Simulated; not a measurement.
**The substitutional impurity Y_Sc in MgSc2S4 (Fd-3m) at charge −1**

Aim: the structure, spin and electronic states of Y_Sc in MgSc2S4 (Fd-3m) with charge −1. The model is a cell of 56 host atoms with 1 Sc taken out and 1 Y put in.

Method: plane-wave PAW DFT, PBEsol; relaxation and single points of a defect supercell at fixed charge in a uniform background.

Most raw output is cut from this account.

## (1) The starting structure

The cell holds 56 atoms: 8 Mg, 15 Sc, 1 Y and 32 S. Cell: a = 10.581 Å, b = 10.581 Å, c = 10.581 Å, α = 90.0°, β = 90.0°, γ = 90.0°. It derives from MgSc2S4 (space group Fd-3m). Nearest the centre at fractional (0.625, 0.375, 0.375): Y23 at 0.00 Å, S31 at 2.56 Å, S51 at 2.56 Å, S41 at 2.56 Å, S40 at 2.56 Å, S47 at 2.56 Å, S55 at 2.56 Å, Sc13 at 3.74 Å. The cell carries charge −1.

The host's dielectric constants go in as inputs: 6.61 for the electrons alone, 15.67 with the ions, from a response run on this crystal (DFPT, PBEsol) at that run's own cell.

The cell's shortest repeat is 10.6 Å.

The run is spin-polarised, with the moment locked to 1 μB.

## (2) Geometry, PBEsol

Each atom starts 0.05 Å or so off its site in a random direction: a symmetric start keeps its symmetry, and would miss off-centre moves and Jahn–Teller distortions. Forces are taken at one point at (¼, ¼, ¼). The cell holds 1 electron more than the neutral one, with a uniform background that keeps it neutral on the whole. The electron count is odd, so at least one spin is unpaired; this run locks the moment at 1 μB.

qm1_M1.relax/input.yaml reads:

```yaml
crystal:
  lattice:
    - [10.58071308, 0.0, 0.0]
    - [0.0, 10.58071308, 0.0]
    - [0.0, 0.0, 10.58071308]
  atoms:
    - { symbol: Mg, position: [0.0, 0.0, 0.0] }
    - { symbol: Mg, position: [0.0, 0.5, 0.5] }
    - { symbol: Mg, position: [0.5, 0.0, 0.5] }
    - { symbol: Mg, position: [0.5, 0.5, 0.0] }
    - { symbol: Mg, position: [0.25, 0.25, 0.25] }
    - { symbol: Mg, position: [0.25, 0.75, 0.75] }
    - { symbol: Mg, position: [0.75, 0.25, 0.75] }
    - { symbol: Mg, position: [0.75, 0.75, 0.25] }
[... 44 atom lines left out ...]
    - { symbol: S, position: [0.11691722, 0.38308278, 0.11691722] }
    - { symbol: S, position: [0.11691722, 0.88308278, 0.61691722] }
    - { symbol: S, position: [0.61691722, 0.38308278, 0.61691722] }
    - { symbol: S, position: [0.61691722, 0.88308278, 0.11691722] }
  supercell: [1, 1, 1]
  defects: [{ substitution: { at: 22, symbol: "Y" } }]
total_charge: -1
basis:
  ecutwfc: 420
  xc_grid: 2
hamiltonian:
  xc: pbesol
kpoints:
  mp_grid: { grid: [1, 1, 1], shift: [0.25, 0.25, 0.25] }
magnetization:
  spin_polarized: true
  initial_magnetization: 1
  spin_locking: { lock_magnetization: hard }
scf:
  occupations: { method: fixed }
  max_iter: 80
output:
  forces: true
  charged_corrections: { epsilon: 6.61, static_epsilon: 15.67 }
relax:
  f_tol: 0.02
  max_steps: 80
  random_displacement: { amplitude: 0.05, seed: 4171 }
checkpoint:
  write: "../qm1_M1.relax.run"
  compress: false
  write_wavefunctions: true
  write_every: 100000
```

Started as:

```
$ dft run input.yaml --threads 4 --pin off --max-ram 7536MiB --backend cpu --events-out ev --progress --plain --runs-dir out
```

Elapsed: 2.1 min, on 4 threads of Arm Neoverse V1, shared host; peak memory 3.5 GiB; 8.2 min of CPU time.

Step by step:

```
step  energy less that of the first step (eV)  largest force component (eV/Å)
   1                                   0.0000                          1.9814
   2                                  -0.8525                          0.3491
   3                                  -0.9558                          0.0598
   4                                  -0.9570                          0.0062
```

The atoms that moved most (Å, from the sites as typed, ahead of the random displacement, the mean shift of all atoms taken out):

```
atom      dx      dy      dz  length
 S31   0.119  -0.031  -0.031   0.127
 S40  -0.030   0.117   0.033   0.125
 S41  -0.117   0.030   0.031   0.125
 S51   0.031  -0.116  -0.033   0.125
 S55  -0.030   0.033   0.116   0.125
 S47   0.030  -0.033  -0.115   0.123
Sc12  -0.019   0.035   0.035   0.053
Sc11   0.018  -0.035  -0.035   0.052
```

The largest force component ends at 0.0062 eV/Å, within the tolerance of 0.02 eV/Å. The energy fell by 0.96 eV, counted from the randomly displaced start.

Neighbours of Y23 at the end:

```
atom  distance (Å)
 S55         2.680
 S47         2.681
 S51         2.681
 S40         2.682
 S31         2.683
 S41         2.683
Sc19         3.785
Sc13         3.785
Sc15         3.785
Sc18         3.786
Sc12         3.790
Sc11         3.791
```

## (3) Levels and charges at this geometry

The relaxed structure is kept and the sampling changed to a 2×2×2 shifted mesh. This run also reports how far each state near the gap is spread, and the spin density at the nuclei.

The sampling is now a 2×2×2 shifted mesh.

qm1_M1.point/input.yaml reads:

```yaml
crystal:
  checkpoint: "../qm1_M1.relax.run"
  host: checkpoint
total_charge: -1
basis:
  ecutwfc: 420
  xc_grid: 2
hamiltonian:
  xc: pbesol
kpoints:
  mp_grid: { grid: [2, 2, 2], shift: [0.5, 0.5, 0.5] }
magnetization:
  spin_polarized: true
  initial_magnetization: 1
  spin_locking: { lock_magnetization: hard }
scf:
  occupations: { method: fermi_dirac, width: 0.01 }
  max_iter: 80
output:
  forces: true
  eigenvalues: true
  charged_corrections:
    epsilon: 6.61
    static_epsilon: 15.67
    defect_position: [0.625, 0.375, 0.375]
  eigenstates: { localisation: true }
  populations: true
  efg: {}
  band_densities: [{ bands: [v1, v1] }, { bands: [c1, c1] }]
  write_density: true
  write_potential: true
  volumetric_format: npy
  elf: true
checkpoint:
  read: "../qm1_M1.relax.run"
  write: "../qm1_M1.point.run"
  compress: false
  write_wavefunctions: false
  write_every: 100000
```

Run time: 4 min. Hardware: 4 threads; peak memory 6.2 GiB.

Under PBEsol at a 2×2×2 shifted mesh the largest force component on this structure is 0.02 eV/Å.

States next to the filling edge at the first k-point, on the run's own zero (eigenstates.tsv). The participation number counts the atoms that a state is spread over, of 56; bands count from 0.

```
spin  band  energy (eV)  occupation  participation  largest share on  share
down   218        5.314        1.00           24.7               S52   0.08
down   219        5.554        1.00           32.0               S43   0.04
down   220        5.578        1.00           31.4               S30   0.06
down   221        5.580        1.00           29.3               S41   0.07
down   222        5.861        1.00           36.9               S29   0.04
down   223        5.875        1.00           36.2               S41   0.04
down   224        7.906        0.00           38.2               Sc9   0.04
down   225        8.011        0.00           29.7              Sc24   0.06
down   226        8.019        0.00           29.4              Sc14   0.05
down   227        8.200        0.00           28.8              Sc13   0.06
down   228        8.205        0.00           31.3              Sc21   0.06
  up   219        5.550        1.00           32.0               S43   0.04
  up   220        5.573        1.00           31.3               S30   0.06
  up   221        5.576        1.00           29.3               S41   0.07
  up   222        5.857        1.00           36.9               S29   0.04
  up   223        5.871        1.00           36.2               S41   0.04
  up   224        7.840        1.00           38.1               Sc9   0.04
  up   225        7.989        0.00           29.5              Sc24   0.06
  up   226        7.997        0.00           29.3              Sc14   0.06
  up   227        8.158        0.00           28.7              Sc13   0.06
  up   228        8.162        0.00           31.2              Sc21   0.06
  up   229        8.191        0.00           31.7              Sc14   0.05
```

Under PBEsol at the first k-point of a 2×2×2 shifted mesh, the highest filled state is spin up, spread over 38 of 56 atoms, and the lowest empty one, 0.07 eV above it, is spin down, spread over 38 of 56 atoms.

Löwdin populations of the atoms near the centre, and their excess over far atoms of the same element, which can also hold differences between inequivalent host sites (the log counts sites from 0):

```
atom  distance from the centre (Å)  electrons  excess
 Y23                          0.01     10.410       -
 S40                          2.68      6.689  -0.020
 S41                          2.68      6.690  -0.019
 S55                          2.68      6.689  -0.021
 S47                          2.68      6.689  -0.020
 S51                          2.69      6.689  -0.020
 S31                          2.69      6.690  -0.019
Sc18                          3.78     10.208   0.001
```

The atoms' spheres hold 0.53 of the 1 μB, none over 0.04 μB.

Contact couplings A = (2/3) μ0 ge μB gN μN ρs / (2S h), for each element's most abundant magnetic isotope:

```
atom  isotope  distance from the centre (Å)  contact spin density (e/Å³)  A (MHz)
 Mg6     25Mg                          6.89                        0.378    -15.4
 Mg1     25Mg                          6.90                        0.378    -15.4
 Mg8     25Mg                          4.40                        0.336    -13.6
 Mg3     25Mg                          4.40                        0.336    -13.6
 Mg4     25Mg                          4.40                        0.336    -13.6
 Mg7     25Mg                          4.40                        0.336    -13.6
 Mg2     25Mg                          4.40                        0.335    -13.6
 Mg5     25Mg                          4.40                        0.335    -13.6
Sc14     45Sc                          6.48                       0.0302      4.9
Sc20     45Sc                          6.48                       0.0302      4.9
```

Spin density in the ac plane at fractional y = 0.375, through the centre, with atoms of Sc and Y and S within 0.45 Å of it.

Ten even steps from '0' (-0.05 × 1e-2 e/Å³) to '9' (1.94 × 1e-2 e/Å³), each cell a mean:
```
000001100000000000000000000000
012322100000000000000000000000
003982000000000000000000000000
012574000000000000000000000000
011111000000000000000000000000
000000000000000000000000000000
000000000000110000000000000000
000000000243210000000000000000
000000000179500000000000000000
000000000136610000000000000000
000000001110110000000000000000
000000000000000000000000000000
000000000000000000000000000000
000000000000000001000000000000
000000000000000000000000000000
000000000000000000001000000000
000000000000000001000000000000
000000000000000000000000000000
000000000000000000000000000010
000000000000000000000000122211
000000000000000000000000159510
000000000000000000000000137820
000000000000000000000000111210
000000000000000000000000000000
```
Columns run along a (10.6 Å), rows up along c (10.6 Å). Atoms in or near the plane, at fractional coordinates: Sc at (0.37, 0.63), Sc at (0.88, 0.12), Sc at (0.13, 0.87), Y at (0.63, 0.37), S at (0.37, 0.87), S at (0.88, 0.36), S at (0.37, 0.39), S at (0.88, 0.88), S at (0.13, 0.63), S at (0.64, 0.12), S at (0.12, 0.12), S at (0.61, 0.63).

Valence density in the ac plane at fractional y = 0.375, through the centre, with atoms of Sc and Y and S within 0.45 Å of it. It is the smooth field of the valence electrons, not physical close to the nuclei.

Values in e/Å³, 13 rows by 16 columns, each cell a mean:
```
0.2 1.0 1.4 0.2 0.2 0.6 0.6 0.3 0.1 0.1 0.0 0.0 0.2 0.7 0.9 0.5
0.5 4.4 5.9 1.0 0.6 0.9 0.9 0.5 0.1 0.0 0.0 0.0 0.3 0.9 0.7 0.9
0.2 1.0 1.5 0.3 0.3 0.8 0.8 0.3 0.1 0.0 0.1 0.1 0.2 0.5 0.7 0.4
0.1 0.5 0.7 0.3 0.2 0.6 0.7 0.2 0.2 0.5 0.5 0.2 0.1 0.1 0.1 0.1
0.3 0.9 0.8 0.8 0.5 4.2 5.3 0.8 0.6 0.9 0.9 0.5 0.1 0.0 0.0 0.0
0.2 0.7 0.8 0.5 0.3 1.9 2.4 0.4 0.4 0.9 0.9 0.3 0.1 0.0 0.0 0.0
0.1 0.1 0.1 0.1 0.1 0.4 0.5 0.2 0.1 0.4 0.4 0.1 0.1 0.2 0.2 0.1
0.1 0.0 0.0 0.1 0.4 0.9 0.9 0.6 0.4 2.3 2.7 0.8 0.3 0.8 0.9 0.5
0.1 0.0 0.0 0.1 0.3 0.9 0.9 0.5 0.4 2.3 2.8 0.8 0.4 1.0 0.9 0.6
0.1 0.1 0.1 0.1 0.1 0.2 0.2 0.1 0.1 0.3 0.5 0.2 0.2 0.4 0.5 0.2
0.3 0.7 0.8 0.3 0.1 0.0 0.0 0.0 0.2 0.7 0.9 0.6 0.2 1.6 2.5 0.4
0.6 0.9 0.8 0.5 0.1 0.0 0.0 0.0 0.3 1.0 0.8 0.8 0.4 3.9 5.7 1.1
0.2 0.6 0.7 0.2 0.1 0.1 0.1 0.1 0.1 0.4 0.5 0.3 0.1 0.5 0.8 0.2
```
Columns run along a (10.6 Å), rows up along c (10.6 Å). Atoms in or near the plane, at fractional coordinates: Sc at (0.37, 0.63), Sc at (0.88, 0.12), Sc at (0.13, 0.87), Y at (0.63, 0.37), S at (0.37, 0.87), S at (0.88, 0.36), S at (0.37, 0.39), S at (0.88, 0.88), S at (0.13, 0.63), S at (0.64, 0.12), S at (0.12, 0.12), S at (0.61, 0.63).

Electrostatic potential energy in the ac plane at fractional y = 0.375, through the centre, with atoms of Sc and Y and S within 0.45 Å of it. With pseudopotentials it is smooth inside the atoms' cores, unlike the true potential.

Ten even steps from '_' (-44 eV) to '@' (11 eV), each cell a mean:
```
@@%%%%####%%%%@@@@@@%%%%%%@@@@@@@@@@@@@@@@@@@@@@@@%%####%%@@
%%##==::::==##%%@@##==--++%%@@@@@@@@@@@@@@@@@@@@##==::--++%%
%%**..____..**%%%%--::--::**@@@@@@@@@@@@@@@@@@@@**::------##
%%**::____::**%%%%==::--::**@@@@@@@@@@@@@@@@@@@@##--::::==%%
@@%%**====**%%@@@@##++==**%%@@@@@@@@@@@@@@@@@@@@%%##****%%@@
@@@@%%%%%%%%@@@@@@@@%%%%%%@@@@@@@@@@@@@@@@@@@@@@@@@@@@@@@@@@
@@@@%%####%%@@@@@@%%##**##%%@@@@@@%%##%%%%@@@@@@@@@@@@@@@@@@
@@%%++--::==##%%%%++::..--**%%@@##==----**%%@@@@@@@@@@@@@@@@
@@##------::++%%##--______==##%%**::--::--%%@@@@@@@@@@@@@@@@
@@%%++::::--##%%%%==..__..++%%%%**::::::==%%@@@@@@@@@@@@@@@@
@@@@%%##**%%@@@@%%##++++**##%%@@%%##++**%%@@@@@@@@@@@@@@@@@@
@@@@@@@@@@@@@@@@@@@@%%%%%%@@@@@@@@%%%%%%@@@@@@@@@@@@@@@@@@@@
@@@@@@@@@@@@@@@@@@%%##**##%%@@@@%%##****##%%@@@@@@@@%%@@@@@@
@@@@@@@@@@@@@@@@@@**--::--**%%%%##--..__::**%%@@%%++==++##@@
@@@@@@@@@@@@@@@@%%==::==::++%%%%++________==%%%%**::--::==%%
@@@@@@@@@@@@@@@@@@**--::--**%%%%++..______++%%%%++::--::==%%
@@@@@@@@@@@@@@@@@@%%##**##@@@@@@##++----++##%%@@%%++====##@@
@@@@@@@@@@@@@@@@@@@@@@@@@@@@@@@@@@%%%%##%%@@@@@@@@%%%%%%@@@@
@@@@@@@@@@@@@@@@@@@@@@@@@@@@@@@@@@@@%%%%%%@@@@@@%%######%%@@
@@%%**====##%%@@@@@@@@@@@@@@@@@@@@##==--==##@@%%**==::--**%%
%%**::--::--##@@@@@@@@@@@@@@@@@@%%==::--::++%%##==______--##
%%**::--::--##@@@@@@@@@@@@@@@@@@%%==::::::**%%%%++..____==##
@@%%**====##@@@@@@@@@@@@@@@@@@@@@@%%++++**%%@@%%##++==++**%%
@@@@%%%%%%@@@@@@@@@@@@@@@@@@@@@@@@@@@@@@@@@@@@@@@@%%%%%%%%@@
```
Columns run along a (10.6 Å; values clipped at the 3rd and 97th percentile), rows up along c (10.6 Å). Atoms in or near the plane, at fractional coordinates: Sc at (0.37, 0.63), Sc at (0.88, 0.12), Sc at (0.13, 0.87), Y at (0.63, 0.37), S at (0.37, 0.87), S at (0.88, 0.36), S at (0.37, 0.39), S at (0.88, 0.88), S at (0.13, 0.63), S at (0.64, 0.12), S at (0.12, 0.12), S at (0.61, 0.63).

[end of part 1 of 2]

[Logs are printed without paths, hosts, clocks, repeated set-up lines and the standing remarks that a program may print on its own settings, such as how far it seeks lower states.]

[Hosts, paths, dates, database ids (printed as entryN), source tags and the programs' standing remarks are cut or masked in the printed files.]

[A defect's name tells the site on which it was built; relaxed atoms can leave that site.]

[For some hosts the program warned that the k-mesh of the response run may be too coarse for force constants and the static dielectric constant; such warnings are not shown here.]
